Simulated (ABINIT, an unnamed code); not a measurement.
Two runs on LiBr (P6_3mc).

```
Li Br
1.0
     4.13987    0.00000    0.00000
    -2.06994    3.58523    0.00000
     0.00000    0.00000    6.69329
Li Br
2 2
Direct
  0.66667 0.33333 0.87688
  0.33333 0.66667 0.37688
  0.66667 0.33333 0.49812
  0.33333 0.66667 0.99812
```

The cell and positions are those that the Materials Project relaxed with its own functionals (PBE, PBE+U or r2SCAN), kept fixed. This is not the form that LiBr usually takes at ambient conditions.

The first (ABINIT, G0W0 on LDA, norm-conserving files, 3×3×2 mesh, 75 bands, screening to 114.3 eV, Godby-Needs plasmon pole) moved the gap on the mesh from 4.63 eV to 7.05 eV.

Question: What gap does the second give (ABINIT, G0W0 on LDA, norm-conserving files, 3×3×2 mesh, 75 bands, screening to 114.3 eV, contour deformation)?

7.01 eV, that is −0.04 eV from the first. These two treatments agree here; that need not hold for other pole counts or grids.

In the G0W0 run levels were corrected at 1 k point alone, so a gap called «on the mesh» is the least over those, and an edge elsewhere would be missed.

The 3×3×2 mesh is coarse for this cell, which bears on the long-range parts of exchange and screening.

Measured cost of this study's runs, whether or not they are used above (ABINIT, LDA, LiBr, 4 atoms, cutoff 33 Ha), all on 4 MPI ranks of Arm Neoverse V1, shared host:

| run | k-mesh | bands | screening cutoff | frequencies | wall time |
| --- | --- | --- | --- | --- | --- |
| SCF | 6×6×4 | – | – | – | 24 s |
| states at fixed density | 3×3×2 | 187 | – | – | 96 s |
| screening | 3×3×2 | 75 | 4.2 Ha | plasmon pole | 10 s |
| G0W0 self-energy | 3×3×2 | 75 | 4.2 Ha | plasmon pole | 4.8 s |
| screening | 3×3×2 | 75 | 4.2 Ha | – | 18 s |
| G0W0 self-energy | 3×3×2 | 75 | 4.2 Ha | contour deformation | 3.9 s |

Each time is that of one step. Some steps read the files of earlier runs, which need not all be listed here.

[Paths, hosts, dates, memory and timing lines, banners, echoed tables and standing remarks are left out of the program output.]

[Logs are printed without paths, hosts, clocks, repeated set-up lines and the standing remarks that a program may print on its own settings, such as how far it seeks lower states.]

[Runs of the session that timed out or met a known fault of the program may be left out.]

[Hosts, paths, dates, database ids (printed as entryN), source tags and the programs' standing remarks are cut or masked in the printed files.]

[G0W0 gaps are taken among the corrected bands and points alone; a level outside them can change the order at an edge.]

[Where the unnamed code stands beside ABINIT at settings called matched, ABINIT's density can come from a denser mesh and the files from another edition; pairs whose starting gaps differed by over 0.03 eV were left out, so agreement reads better than it is.]
